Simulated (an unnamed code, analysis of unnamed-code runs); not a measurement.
# Au_Si (−1) in a 64-atom cell of Si (Fd-3m)

Aim: the structure, spin and electronic states of Au_Si in Si (Fd-3m) with charge −1. The model is a cell of 64 host atoms with 1 Si taken out and 1 Au put in.

Program: the unnamed code. Level of theory: plane-wave PAW DFT, PBE; relaxation and single points of a defect supercell at fixed charge in a uniform background. Results are calculated unless marked as measured.

## Step 1: The starting structure

The cell holds 64 atoms: 63 Si and 1 Au. Its edges and angles: a = 10.940 Å, b = 10.940 Å, c = 10.940 Å, α = 90.0°, β = 90.0°, γ = 90.0°. It derives from Si (space group Fd-3m). Nearest the centre at fractional (0.500, 0.500, 0.500): Au57 at 0.00 Å, Si16 at 2.37 Å, Si38 at 2.37 Å, Si23 at 2.37 Å, Si61 at 2.37 Å, Si28 at 3.87 Å, Si19 at 3.87 Å, Si12 at 3.87 Å. The cell carries charge −1.

Known beforehand: the electronic dielectric constant, 12.98, and the static one, 12.98, from a response run on this crystal (DFPT, PBE) at that run's own cell.

The cell's shortest repeat is 10.9 Å.

## Step 2: Relaxing the atoms, PBE

Each atom starts 0.05 Å or so off its site in a random direction: a symmetric start keeps its symmetry, and would miss off-centre moves and Jahn–Teller distortions. Forces are taken at the zone centre alone. The cell holds 1 electron more than the neutral one, with a uniform background that keeps it neutral on the whole.

qm1.relax_smeared/input.yaml reads:

```yaml
crystal:
  lattice:
    - [10.93964194, 0.0, 0.0]
    - [0.0, 10.93964194, 0.0]
    - [0.0, 0.0, 10.93964194]
  atoms:
    - { symbol: Si, position: [0.0, 0.0, 0.0] }
    - { symbol: Si, position: [0.0, 0.25, 0.25] }
    - { symbol: Si, position: [0.25, 0.0, 0.25] }
    - { symbol: Si, position: [0.25, 0.25, 0.0] }
    - { symbol: Si, position: [0.125, 0.125, 0.125] }
    - { symbol: Si, position: [0.125, 0.375, 0.375] }
    - { symbol: Si, position: [0.375, 0.125, 0.375] }
    - { symbol: Si, position: [0.375, 0.375, 0.125] }
    - { symbol: Si, position: [0.0, 0.0, 0.5] }
    - { symbol: Si, position: [0.0, 0.25, 0.75] }
    - { symbol: Si, position: [0.25, 0.0, 0.75] }
    - { symbol: Si, position: [0.25, 0.25, 0.5] }
    - { symbol: Si, position: [0.125, 0.125, 0.625] }
    - { symbol: Si, position: [0.125, 0.375, 0.875] }
    - { symbol: Si, position: [0.375, 0.125, 0.875] }
    - { symbol: Si, position: [0.375, 0.375, 0.625] }
    - { symbol: Si, position: [0.0, 0.5, 0.0] }
    - { symbol: Si, position: [0.0, 0.75, 0.25] }
    - { symbol: Si, position: [0.25, 0.5, 0.25] }
    - { symbol: Si, position: [0.25, 0.75, 0.0] }
    - { symbol: Si, position: [0.125, 0.625, 0.125] }
    - { symbol: Si, position: [0.125, 0.875, 0.375] }
    - { symbol: Si, position: [0.375, 0.625, 0.375] }
    - { symbol: Si, position: [0.375, 0.875, 0.125] }
    - { symbol: Si, position: [0.0, 0.5, 0.5] }
    - { symbol: Si, position: [0.0, 0.75, 0.75] }
    - { symbol: Si, position: [0.25, 0.5, 0.75] }
    - { symbol: Si, position: [0.25, 0.75, 0.5] }
    - { symbol: Si, position: [0.125, 0.625, 0.625] }
    - { symbol: Si, position: [0.125, 0.875, 0.875] }
    - { symbol: Si, position: [0.375, 0.625, 0.875] }
    - { symbol: Si, position: [0.375, 0.875, 0.625] }
    - { symbol: Si, position: [0.5, 0.0, 0.0] }
    - { symbol: Si, position: [0.5, 0.25, 0.25] }
    - { symbol: Si, position: [0.75, 0.0, 0.25] }
    - { symbol: Si, position: [0.75, 0.25, 0.0] }
    - { symbol: Si, position: [0.625, 0.125, 0.125] }
    - { symbol: Si, position: [0.625, 0.375, 0.375] }
    - { symbol: Si, position: [0.875, 0.125, 0.375] }
    - { symbol: Si, position: [0.875, 0.375, 0.125] }
    - { symbol: Si, position: [0.5, 0.0, 0.5] }
    - { symbol: Si, position: [0.5, 0.25, 0.75] }
    - { symbol: Si, position: [0.75, 0.0, 0.75] }
    - { symbol: Si, position: [0.75, 0.25, 0.5] }
    - { symbol: Si, position: [0.625, 0.125, 0.625] }
    - { symbol: Si, position: [0.625, 0.375, 0.875] }
    - { symbol: Si, position: [0.875, 0.125, 0.875] }
    - { symbol: Si, position: [0.875, 0.375, 0.625] }
    - { symbol: Si, position: [0.5, 0.5, 0.0] }
    - { symbol: Si, position: [0.5, 0.75, 0.25] }
    - { symbol: Si, position: [0.75, 0.5, 0.25] }
    - { symbol: Si, position: [0.75, 0.75, 0.0] }
    - { symbol: Si, position: [0.625, 0.625, 0.125] }
    - { symbol: Si, position: [0.625, 0.875, 0.375] }
    - { symbol: Si, position: [0.875, 0.625, 0.375] }
    - { symbol: Si, position: [0.875, 0.875, 0.125] }
    - { symbol: Au, position: [0.5, 0.5, 0.5] }
    - { symbol: Si, position: [0.5, 0.75, 0.75] }
    - { symbol: Si, position: [0.75, 0.5, 0.75] }
    - { symbol: Si, position: [0.75, 0.75, 0.5] }
    - { symbol: Si, position: [0.625, 0.625, 0.625] }
    - { symbol: Si, position: [0.625, 0.875, 0.875] }
    - { symbol: Si, position: [0.875, 0.625, 0.875] }
    - { symbol: Si, position: [0.875, 0.875, 0.625] }
  host:
    repeats: [2, 2, 2]
    atoms:
      - { symbol: Si, position: [0.0, 0.0, 0.0] }
      - { symbol: Si, position: [0.0, 0.5, 0.5] }
      # ... 6 more atoms of the perfect host
total_charge: -1
basis:
  ecutwfc: 420
  xc_grid: 2
hamiltonian:
  xc: pbe
kpoints:
  mp_grid: { grid: [1, 1, 1] }
scf:
  occupations: { method: fermi_dirac, width: 0.01 }
  max_iter: 80
output:
  forces: true
  charged_corrections:
    epsilon: 12.98
    static_epsilon: 12.98
    defect_position: [0.5, 0.5, 0.5]
relax:
  f_tol: 0.01
  max_steps: 80
  random_displacement: { amplitude: 0.05, seed: 5714 }
checkpoint:
  write: "../qm1.relax_smeared.run"
  compress: false
  write_wavefunctions: true
  write_every: 100000
```

Command:

```
$ dft run input.yaml --threads 4 --pin off --max-ram 8478MiB --backend cpu --events-out ev --progress --plain --runs-dir out
```

Numbers of over 12 decimals in the logs are rounded to 6 here.

What it wrote:

```text
[... repeated set-up lines and file paths are left out, and long positions are rounded to six places ...]
Engine: dft, aarch64-unknown-linux-gnu
Pseudopotentials: kind: paw
Pseudopotential: Si, paw, valence charge 4, recommended cutoff 420 eV (normal), Si.paw
Pseudopotential: Au, paw, valence charge 19, recommended cutoff 420 eV (normal), Au.paw
Functional definition: PBE
  parameter kappa = 0.804
  parameter beta = 0.066725
  exchange = pbe_x(kappa = kappa, mu = beta*pi^2/3)
  correlation = pbe_c(beta = beta)
Crystal: 64 atoms, lattice volume = 1309.210 Å³
Basis set: ecut = 420 eV, 25677 PW (Γ), exchange–correlation on 150×150×150 points (8 copies of the dense FFT grid, shifted against one another)
Bands: 200, of which v1, the nominal top of the filled ones, is band 136 counted from 1 (135 counted from 0)
Symmetry: 1 space group operations
k-points: 1
Non-local potential: Si, projectors of the file, l = 0: 2, l = 1: 2, l = 2: 2
Non-local potential: Au, projectors of the file, l = 0: 3, l = 1: 2, l = 2: 2, l = 3: 1
PAW form: soft (Blöchl's): semilocal exchange-correlation on the pseudo side does not see the compensation charge
PAW one-centre angular grid: Si, 110 points (default); XC on 64 Gauss nodes
PAW one-centre angular grid: Au, 590 points (default); XC on 64 Gauss nodes
Initial density: superposition of atomic densities (neutral atoms scaled as one to the charged cell's electrons: chi_scale 0, normalization atom), corrected by the library's trained network
Initial wavefunctions: pseudopotential atomic-orbital guess
Functional: x = pbe(κ = 0.804, μ = 0.219515), c = pbe(β = 0.066725)
SCF iter   1: F=—  HF=-53189.893147 eV  |F-HF|=—  |Δ(HF+E_count)|=         —  Δρ=6.74e-3  dr2=1.60e0  ethr=1.77e-3  ⟨swp⟩=8.0  Hψ=1059  notcnv=0  defer=19
preconditioner: auto → Resta (q_TF=auto, 2.100 Å⁻¹)  ε∞=5.6  [insulator: Δε(μ)=0.059 eV  Ē_g=7.779 eV  σ=0.010 eV  W_gap=0.90  n_scr=202 (ndim 8)  ℏωp=16.7 eV  f_vac=0.000  D(μ)=21.83/eV (n_scr^D=122)  ε∞_Penn≈5.6]
SCF iter   2: F=—  HF=-53189.712934 eV  |F-HF|=—  |Δ(HF+E_count)|=   1.80e-1  Δρ=1.85e-3  dr2=8.01e-2  ethr=5.89e-4  ⟨swp⟩=2.0  Hψ=323  notcnv=0  defer=26
SCF iter   3: F=—  HF=-53189.703482 eV  |F-HF|=—  |Δ(HF+E_count)|=   9.45e-3  Δρ=9.40e-4  dr2=2.11e-2  ethr=2.95e-5  ⟨swp⟩=2.0  Hψ=258  notcnv=0  defer=47
SCF iter   4: F=—  HF=-53189.701584 eV  |F-HF|=—  |Δ(HF+E_count)|=   1.90e-3  Δρ=5.53e-4  dr2=1.03e-2  ethr=7.76e-6  ⟨swp⟩=2.0  Hψ=289  notcnv=0  defer=47
SCF iter   5: F=—  HF=-53189.701178 eV  |F-HF|=—  |Δ(HF+E_count)|=   4.05e-4  Δρ=2.27e-4  dr2=1.66e-3  ethr=3.79e-6  ⟨swp⟩=2.0  Hψ=154  notcnv=0  defer=47
SCF iter   6: F=—  HF=-53189.700415 eV  |F-HF|=—  |Δ(HF+E_count)|=   7.63e-4  Δρ=9.79e-5  dr2=2.95e-4  ethr=6.10e-7  ⟨swp⟩=2.0  Hψ=155  notcnv=0  defer=47
SCF iter   7: F=—  HF=-53189.700442 eV  |F-HF|=—  |Δ(HF+E_count)|=   2.63e-5  Δρ=3.58e-5  dr2=3.68e-5  ethr=1.08e-7  ⟨swp⟩=2.0  Hψ=195  notcnv=0  defer=47
SCF iter   8: F=—  HF=-53189.700446 eV  |F-HF|=—  |Δ(HF+E_count)|=   4.57e-6  Δρ=1.12e-5  dr2=4.92e-6  ethr=1.35e-8  ⟨swp⟩=3.0  Hψ=292  notcnv=0  defer=47
SCF iter   9: F=-53189.700445 eV  HF=-53189.700447 eV  |F-HF|=1.43e-6  |Δ(HF+E_count)|=   4.81e-7  Δρ=7.48e-6  dr2=2.04e-6  ethr=9.19e-10  ⟨swp⟩=4.0  Hψ=526  notcnv=0
SCF 1 converged in 9 iterations: F = -53189.700445 eV  dr2 = 2.04e-6
  greatest PAW one-centre occupation: 1.000 electrons in one spin orbital (limit 2), on the Au atom at site 56 (counted from 0), in its partial waves of l = 0
relax step   1: F+E_penalty+E_count = -53189.70044520 eV  Δ(F+E_penalty+E_count) = +0.000e0 eV  max|allowed force component| = 1.043e0 eV/Å  Δτ_max = 0.0000 Å  (9 SCF iters, dr2 threshold 2.50e-6 eV, accepted)
[... the SCF cycles and remarks between the steps are left out from here to the last step ...]
relax step   2: F+E_penalty+E_count = -53190.74183453 eV  Δ(F+E_penalty+E_count) = -1.041e0 eV  max|allowed force component| = 3.809e-1 eV/Å  Δτ_max = 0.0672 Å  (7 SCF iters, dr2 threshold 6.80e-5 eV, accepted)
relax step   3: F+E_penalty+E_count = -53190.76845758 eV  Δ(F+E_penalty+E_count) = -2.662e-2 eV  max|allowed force component| = 7.218e-1 eV/Å  Δτ_max = 0.2000 Å  (7 SCF iters, dr2 threshold 9.07e-6 eV, accepted)
relax step   4: F+E_penalty+E_count = -53190.93361414 eV  Δ(F+E_penalty+E_count) = -1.652e-1 eV  max|allowed force component| = 2.176e-1 eV/Å  Δτ_max = 0.1161 Å  (6 SCF iters, dr2 threshold 6.95e-5 eV, accepted)
relax step   5: F+E_penalty+E_count = -53190.96792923 eV  Δ(F+E_penalty+E_count) = -3.432e-2 eV  max|allowed force component| = 8.814e-2 eV/Å  Δτ_max = 0.0581 Å  (6 SCF iters, dr2 threshold 4.30e-6 eV, accepted)
relax step   6: F+E_penalty+E_count = -53190.97279801 eV  Δ(F+E_penalty+E_count) = -4.869e-3 eV  max|allowed force component| = 4.315e-2 eV/Å  Δτ_max = 0.0132 Å  (6 SCF iters, dr2 threshold 7.06e-7 eV, accepted)
relax step   7: F+E_penalty+E_count = -53190.97031762 eV  Δ(F+E_penalty+E_count) = +2.480e-3 eV  max|allowed force component| = 1.046e-1 eV/Å  Δτ_max = 0.0309 Å  (7 SCF iters, dr2 threshold 3.05e-7 eV, rejected (line search))
relax step   8: F+E_penalty+E_count = -53190.97464297 eV  Δ(F+E_penalty+E_count) = -1.845e-3 eV  max|allowed force component| = 1.879e-2 eV/Å  Δτ_max = 0.0137 Å  (7 SCF iters, accepted)
SCF iter   1: F=—  HF=-53190.975939 eV  |F-HF|=—  |Δ(HF+E_count)|=         —  Δρ=3.29e-4  dr2=1.92e-3  ethr=2.66e-6  ⟨swp⟩=7.0  Hψ=692  notcnv=0  defer=47
SCF iter   2: F=—  HF=-53190.975564 eV  |F-HF|=—  |Δ(HF+E_count)|=   3.75e-4  Δρ=1.55e-4  dr2=2.47e-4  ethr=7.07e-7  ⟨swp⟩=2.0  Hψ=365  notcnv=0  defer=47
SCF iter   3: F=—  HF=-53190.975533 eV  |F-HF|=—  |Δ(HF+E_count)|=   3.17e-5  Δρ=4.78e-5  dr2=2.79e-5  ethr=9.08e-8  ⟨swp⟩=2.0  Hψ=288  notcnv=0  defer=47
SCF iter   4: F=—  HF=-53190.974864 eV  |F-HF|=—  |Δ(HF+E_count)|=   6.68e-4  Δρ=1.48e-5  dr2=6.04e-6  ethr=1.03e-8  ⟨swp⟩=2.0  Hψ=240  notcnv=0  defer=47
SCF iter   5: F=—  HF=-53190.974864 eV  |F-HF|=—  |Δ(HF+E_count)|=   1.43e-7  Δρ=6.60e-6  dr2=1.67e-6  ethr=2.22e-9  ⟨swp⟩=2.0  Hψ=288  notcnv=0  defer=47
SCF iter   6: F=-53190.974864 eV  HF=-53190.974864 eV  |F-HF|=3.92e-8  |Δ(HF+E_count)|=   1.23e-7  Δρ=1.96e-6  dr2=5.83e-8  ethr=3.68e-11  ⟨swp⟩=4.0  Hψ=708  notcnv=0
SCF 9 converged in 6 iterations: F = -53190.974864 eV  dr2 = 5.83e-8
relax step   9: F+E_penalty+E_count = -53190.97486427 eV  Δ(F+E_penalty+E_count) = -2.213e-4 eV  max|allowed force component| = 9.567e-3 eV/Å  Δτ_max = 0.0061 Å  (6 SCF iters, accepted)
NSCF: frozen V_eff on 1 k-points
the band table was solved once a step of the walk had ended and its energy, with any forces and stress, was formed, with the checks that follow a solve (1061 applications of the Hamiltonian). They found nothing against the state; [...]
SCF converged after 6 iterations
Free energy (F): -53190.974864 eV
Harris-Foulkes:  -53190.974864 eV  (|F-HF|=3.92e-8)
Internal energy: -53190.974855 eV  (E = F + TS)
E sigma→0 (E₀):  -53190.974859 eV
Entropy (-TS):   -0.000010 eV (-0.000 meV/atom)
Fermi energy:    6.842332 eV
--- Per-component energies (eV) ---
  E_band       = -178.376174
  E_kinetic    = 3159.909111
  E_local      = -6258.493876  (includes V_loc(G=0)·N_el)
  E_nonlocal   = 1700.515796
  E_hartree    = 2481.027279
  E_xc         = -3708.535829
  E_vxc        = -3225.321267  (∫ρ·V_xc dr)
  E_paw        = -42012.388080  (= ΣΔE_a)
  E_vpaw       = -517.043345  (= ΣTr[D̂ρ^β])
  E_aug_tail   = 0.001877  (compensation charges beyond the density's cutoff)
  E_ewald      = -8553.011133
  E_smearing   = -0.000010  (= −TS)
  E_closure    = -0.000000  (closes the sum)
  E_deformation_potential = -12.437741  (in the stress; not in F)
  Σ components = -53190.974864   (vs F -53190.974864, Δ=0.00e0)
--- Forces (eV/Å), atoms counted from 1 ---
  atom   1  Si    -0.00098264    -0.00151205    -0.00142525
  atom   2  Si    -0.00229380    -0.00210128     0.00187435
  [... 9 atoms left out ...]
  atom  12  Si    -0.00235982     0.00786451     0.00196107
  [... 3 atoms left out ...]
  atom  16  Si    -0.00224669    -0.00457209     0.00008555
  [... 2 atoms left out ...]
  atom  19  Si     0.00229776     0.00273730     0.00401712
  [... 3 atoms left out ...]
  atom  23  Si    -0.00455968     0.00956795     0.00318917
  [... 4 atoms left out ...]
  atom  28  Si    -0.00457365    -0.00457984    -0.00273810
  [... 9 atoms left out ...]
  atom  38  Si     0.00355359     0.00737206    -0.00336113
  [... 3 atoms left out ...]
  atom  42  Si     0.00173061     0.00522689     0.00425779
  [... 1 atom left out ...]
  atom  44  Si    -0.00252567     0.00198710    -0.00182596
  [... 12 atoms left out ...]
  atom  57  Au     0.00565889    -0.00306417    -0.00411066
  [... 3 atoms left out ...]
  atom  61  Si    -0.00237444     0.00033658     0.00296910
  [... 3 atoms left out ...]
  max |Σ_I F_I| component: 9.05e-5 eV/Å
--- Charged-cell corrections in eV (Makov–Payne, q = -1.000 e, ε = 12.980) ---
  F (periodic)     = -53190.974864  (uncorrected; the corrections below are reported, never added to it)
  E_corr1          = +0.143863  (monopole, q²α_M/2εL)
  F Makov-Payne    = -53190.831001  (F + E_corr1; no measured alignment; for a localised charge, not one spread in a band: unchecked)
  no potential alignment in this run, which stands beside a crystal: run the host's input off dft write-host-input, and read the two finished runs by dft place-levels (neither reads a slab, a wire or a sheet, whose cell leaves a vacuum)
--- Band table (eV) ---
  k-point 0: bands = ["-99.8953", "-51.3059", "-51.3056", "-51.2654", [... 192 left out ...] "10.8930", "10.8979", "10.8986", "10.9104"]
--- Relaxed structure (9 steps of the walk, 8 accepted, 0 SCFs on fresh bases) ---
  F+E_penalty+E_count = -53190.97486427 eV   max|allowed force component| = 9.567e-3 eV/Å
  atoms:
    - { symbol: Si, position: [0.000157, 0.000329, 0.000130] }
    - { symbol: Si, position: [-0.000273, 0.248261, 0.249946] }
    [... 9 atoms left out ...]
    - { symbol: Si, position: [0.251286, 0.255274, 0.502655] }
    [... 3 atoms left out ...]
    - { symbol: Si, position: [0.367089, 0.384159, 0.633083] }
    [... 2 atoms left out ...]
    - { symbol: Si, position: [0.243755, 0.500243, 0.243177] }
    [... 3 atoms left out ...]
    - { symbol: Si, position: [0.368075, 0.615735, 0.367119] }
    [... 4 atoms left out ...]
    - { symbol: Si, position: [0.251550, 0.744994, 0.496867] }
    [... 9 atoms left out ...]
    - { symbol: Si, position: [0.632032, 0.384841, 0.368231] }
    [... 3 atoms left out ...]
    - { symbol: Si, position: [0.497437, 0.255233, 0.748908] }
    [... 1 atom left out ...]
    - { symbol: Si, position: [0.749457, 0.255552, 0.497041] }
    [... 12 atoms left out ...]
    - { symbol: Au, position: [0.499556, 0.500573, 0.501053] }
    [... 3 atoms left out ...]
    - { symbol: Si, position: [0.633374, 0.616134, 0.632369] }
    [... 3 atoms left out ...]
```

The job ended after 62 s (4 threads of Arm Neoverse V2, shared host; peak memory 1.1 GiB).

Step by step:

```csv
step,energy less that of the first step (eV),largest force component (eV/Å)
1,0.0000,1.0429
2,-1.0414,0.3809
3,-1.0680,0.7218
4,-1.2332,0.2176
5,-1.2675,0.0881
6,-1.2724,0.0432
7,-1.2699,0.1046
8,-1.2742,0.0188
9,-1.2744,0.0096
```

Relaxation step 7 was tried and not accepted.

The atoms that moved most (Å, from the sites as typed, ahead of the random displacement, the mean shift of all atoms taken out):

```csv
atom,dx,dy,dz,length
Si16,-0.089,0.097,0.089,0.159
Si23,-0.079,-0.105,-0.086,0.157
Si61,0.089,-0.100,0.081,0.156
Si38,0.074,0.104,-0.074,0.148
Si27,-0.077,0.000,0.076,0.108
Si59,0.075,-0.001,0.071,0.103
Si19,-0.071,-0.001,-0.075,0.103
Si51,0.066,0.000,-0.066,0.093
```

The largest force component ends at 0.0096 eV/Å, within the tolerance of 0.01 eV/Å. The energy fell by 1.27 eV, counted from the randomly displaced start.

Neighbours of Au57 at the end:

```csv
atom,distance (Å)
Si23,2.409
Si61,2.409
Si16,2.410
Si38,2.411
Si58,3.808
Si28,3.810
Si42,3.815
Si12,3.818
Si60,3.828
Si44,3.829
Si50,3.829
Si34,3.831
```

[end of part 1 of 2]

[Logs are printed without paths, hosts, clocks, repeated set-up lines and the standing remarks that a program may print on its own settings, such as how far it seeks lower states.]

[Hosts, paths, dates, database ids (printed as entryN), source tags and the programs' standing remarks are cut or masked in the printed files.]

[A defect's name tells the site on which it was built; relaxed atoms can leave that site.]

[For some hosts the program warned that the k-mesh of the response run may be too coarse for force constants and the static dielectric constant; such warnings are not shown here.]
